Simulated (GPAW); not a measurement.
# SmMn2Ge2: which magnetic order is lowest

Aim: find out whether SmMn2Ge2 carries moments, and which collinear order costs least.

Calculated with GPAW 26.7.0; PBE with U = 6 eV on Sm f; plane waves with GPAW's PAW setups, scalar-relativistic.

Report form: the programs' logs are mostly left out.

## 1. The starting structure

The structure is tetragonal, space group I4/mmm (No. 139). Conventional cell: a = 4.134 Å, b = 4.134 Å, c = 11.081 Å, α = 90.00°, β = 90.00°, γ = 90.00°. Sm has 8 Ge at 3.18 Å and 8 Mn at 3.46 Å nearest. Nearest to Mn lie 4 Ge at 2.56 Å and 4 Mn at 2.92 Å and 4 Sm at 3.46 Å. Nearest to Ge lie 1 Ge at 2.52 Å and 4 Mn at 2.56 Å and 4 Sm at 3.18 Å. Farther neighbours are not listed.

Coordinates:

```cif
data_structure
_symmetry_space_group_name_H-M 'I4/mmm'
_symmetry_Int_Tables_number 139
_cell_length_a 4.1339
_cell_length_b 4.1339
_cell_length_c 11.0814
_cell_angle_alpha 90.000
_cell_angle_beta 90.000
_cell_angle_gamma 90.000
_cell_volume 189.37
loop_
_atom_site_label
_atom_site_type_symbol
_atom_site_symmetry_multiplicity
_atom_site_Wyckoff_symbol
_atom_site_fract_x
_atom_site_fract_y
_atom_site_fract_z
_atom_site_occupancy
Sm1 Sm 2 a 0.00000 0.00000 0.00000 1
Mn1 Mn 4 d 0.00000 0.50000 0.25000 1
Ge1 Ge 4 e 0.50000 0.50000 0.11352 1
```

The cell comes from a database of computed structures and need not be the stable phase.

## 2. Run 1 (ferro +++)

Parallel moments need no larger cell; this start tests for a ferromagnetic state only. A Hubbard term is added for the open shell, at a value in common use.

File order1.py:

```python
import json
import numpy as np
from ase import Atoms
from ase.parallel import paropen, parprint
from gpaw import GPAW

atoms = Atoms(['Sm', 'Mn', 'Mn', 'Ge', 'Ge'],
    cell=[[-2.06695264, 2.06695264, 5.54069805],
         [2.06695264, -2.06695264, 5.54069805],
         [2.06695264, 2.06695264, -5.54069805]],
    scaled_positions=[[0.0, 0.0, 0.0],
         [0.75, 0.25, 0.5],
         [0.25, 0.75, 0.5],
         [0.61352123, 0.61352123, 0.0],
         [0.38647877, 0.38647877, 0.0]],
    pbc=True,
    magmoms=[5.0, 3.5, 3.5, 0.0, 0.0])
atoms.calc = GPAW(mode={'name': 'pw', 'ecut': 700},
    xc='PBE',
    kpts={'size': (12, 12, 12), 'gamma': True},
    occupations={'name': 'fermi-dirac', 'width': 0.1},
    convergence={'density': 1e-05, 'energy': 1e-05},
    maxiter=200,
    setups={'Sm': ':f,6.0'},
    symmetry={'tolerance': 1e-4},
    txt='order1.txt')
e = atoms.get_potential_energy(force_consistent=True)
res = {'free_energy': e, 'energy_sigma0': atoms.get_potential_energy(), 'fermi_energy': atoms.calc.get_fermi_level()}
res['moments'] = atoms.get_magnetic_moments().tolist()
res['total'] = atoms.get_magnetic_moment()
parprint('site moments (muB):', np.round(res['moments'], 3))
parprint(f"total moment: {res['total']:.3f} muB")
parprint(f'free energy: {e:.6f} eV')
atoms.calc.write('order1.gpw')
with paropen('results.json', 'w') as f:
    json.dump(res, f)
```

Run with:

```console
$ OMP_NUM_THREADS=1 mpirun -n 8 gpaw python order1.py > order1.log
```

Run time: 21 min. Hardware: 8 MPI ranks of Arm Neoverse V1, shared host; peak memory 3.9 GiB.

The program warns that the cell vectors are strongly skewed. A reduced cell would be the safer input.

Spin moment in the augmentation sphere by atom:

| atom | spin moment in the augmentation sphere (μB) |
| --- | --- |
| Sm1 | 5.67 |
| Mn2 | 2.64 |
| Mn3 | 2.64 |
| Ge4 | -0.08 |
| Ge5 | -0.08 |

This step gave:

| Quantity | Value |
| --- | --- |
| magnetization | 11.14 μB |
| final state | ferromagnetic |

After 54 cycles the largest moment stands at 5.67 μB.

## 3. Start 2: antiferro q=(0,0,1/2) +-+-+-

Reversing part of the moments tests the sign of the couplings between them.

This order needs a doubled cell of 10 atoms. Its mesh is chosen so that both cells sample the same points.

File order2.py:

```python
import json
import numpy as np
from ase import Atoms
from ase.parallel import paropen, parprint
from gpaw import GPAW

atoms = Atoms(['Sm', 'Sm', 'Mn', 'Mn', 'Mn', 'Mn', 'Ge', 'Ge', 'Ge', 'Ge'],
    cell=[[-2.06695264, 2.06695264, 5.54069805],
         [2.06695264, -2.06695264, 5.54069805],
         [4.13390529, 4.13390529, -11.08139611]],
    scaled_positions=[[0.0, 0.0, 0.0],
         [0.0, 0.0, 0.5],
         [0.75, 0.25, 0.25],
         [0.75, 0.25, 0.75],
         [0.25, 0.75, 0.25],
         [0.25, 0.75, 0.75],
         [0.61352123, 0.61352123, 0.0],
         [0.61352123, 0.61352123, 0.5],
         [0.38647877, 0.38647877, 0.0],
         [0.38647877, 0.38647877, 0.5]],
    pbc=True,
    magmoms=[5.0, -5.0, 3.5, -3.5, 3.5, -3.5, 0.0, 0.0, 0.0, 0.0])
atoms.calc = GPAW(mode={'name': 'pw', 'ecut': 700},
    xc='PBE',
    kpts={'size': (12, 12, 6), 'gamma': True},
    occupations={'name': 'fermi-dirac', 'width': 0.1},
    convergence={'density': 1e-05, 'energy': 1e-05},
    maxiter=200,
    setups={'Sm': ':f,6.0'},
    symmetry={'tolerance': 1e-4},
    txt='order2.txt')
e = atoms.get_potential_energy(force_consistent=True)
res = {'free_energy': e, 'energy_sigma0': atoms.get_potential_energy(), 'fermi_energy': atoms.calc.get_fermi_level()}
res['moments'] = atoms.get_magnetic_moments().tolist()
res['total'] = atoms.get_magnetic_moment()
parprint('site moments (muB):', np.round(res['moments'], 3))
parprint(f"total moment: {res['total']:.3f} muB")
parprint(f'free energy: {e:.6f} eV')
atoms.calc.write('order2.gpw')
with paropen('results.json', 'w') as f:
    json.dump(res, f)
```

Run with:

```console
$ OMP_NUM_THREADS=1 mpirun -n 8 gpaw python order2.py > order2.log
```

It took 44 min on 8 MPI ranks; peak memory 9.2 GiB.

The run was cut off at its time limit.

The skewed cell forces a large grid; a reduced cell would run far faster.

## 4. Order 3, typed as no spin polarisation

A run without seeds gives the energy of the state without moments.

File nospin.py:

```python
import json
import numpy as np
from ase import Atoms
from ase.parallel import paropen, parprint
from gpaw import GPAW

atoms = Atoms(['Sm', 'Mn', 'Mn', 'Ge', 'Ge'],
    cell=[[-2.06695264, 2.06695264, 5.54069805],
         [2.06695264, -2.06695264, 5.54069805],
         [2.06695264, 2.06695264, -5.54069805]],
    scaled_positions=[[0.0, 0.0, 0.0],
         [0.75, 0.25, 0.5],
         [0.25, 0.75, 0.5],
         [0.61352123, 0.61352123, 0.0],
         [0.38647877, 0.38647877, 0.0]],
    pbc=True)
atoms.calc = GPAW(mode={'name': 'pw', 'ecut': 700},
    xc='PBE',
    kpts={'size': (12, 12, 12), 'gamma': True},
    occupations={'name': 'fermi-dirac', 'width': 0.1},
    convergence={'density': 1e-05, 'energy': 1e-05},
    maxiter=200,
    setups={'Sm': ':f,6.0'},
    symmetry={'tolerance': 1e-4},
    txt='nospin.txt')
e = atoms.get_potential_energy(force_consistent=True)
res = {'free_energy': e, 'energy_sigma0': atoms.get_potential_energy(), 'fermi_energy': atoms.calc.get_fermi_level()}
parprint(f'free energy: {e:.6f} eV')
atoms.calc.write('nospin.gpw')
with paropen('results.json', 'w') as f:
    json.dump(res, f)
```

Run with:

```console
$ OMP_NUM_THREADS=1 mpirun -n 8 gpaw python nospin.py > nospin.log
```

Wall time 18 min (8 MPI ranks); peak memory 3.1 GiB; 2.5 h of CPU time.

Read from the output:

| Quantity | Value |
| --- | --- |
| final state | non-magnetic (no spin polarisation) |

It lies 2827 meV a seeded atom over the first start.

## 5. Energies of the orders

These are free energies at a smearing of 0.1 eV, so its entropy term is in the differences. They are divided by the number of seeded atoms, so that cells of unlike size compare. Wavevectors q in the names are fractions of the reciprocal vectors of the first run's cell.

Orders:

| start | final state | typed order kept | energy over the lowest (meV a seeded atom) | largest site moment (μB) | net moment (μB a primitive cell) | mesh matched | CPU time (s) |
| --- | --- | --- | --- | --- | --- | --- | --- |
| ferro +++ | ferromagnetic | yes | 0 | 5.668 | 11.14 | yes | 9916 |
| no spin polarisation | non-magnetic | - | 2827 | 0 | 0 | yes | 8850 |

## 6. Results

* lower run: with moments
* largest site moment: 5.67 μB
* next state: non-magnetic, 2827 meV a seeded atom higher
* run without spin seeds, over the lowest: 2827 meV a seeded atom

What this shows: No opposed order could be compared. The parallel start holds moments up to 5.67 μB. 1 start gave no converged result and is missing from the ranking; a lower order may hide there. Under a U a spinless open shell is left with part-filled orbitals, which the U penalises, so its energy is no clean measure of what the moments gain. No antiferromagnetic order was obtained, so the session says nothing on how the moments order. Open f shells have many stationary orbital fillings, so the state need not be the lowest, and spin-only moments miss the orbital part. Spin–orbit coupling, which these energies lack, is strong in these shells and can change the state in kind.

[Logs and program files are shortened in this print: banners, set-up blocks, solver, clock and traceback lines can be left out without a mark of their own.]

[Logs are printed without paths, hosts, clocks, repeated set-up lines and the standing remarks that a program may print on its own settings, such as how far it seeks lower states.]

[Hosts, paths, dates, database ids (printed as entryN), source tags and the programs' standing remarks are cut or masked in the printed files.]

[Where a cell is said to come from a database of computed structures, the database is the Materials Project.]
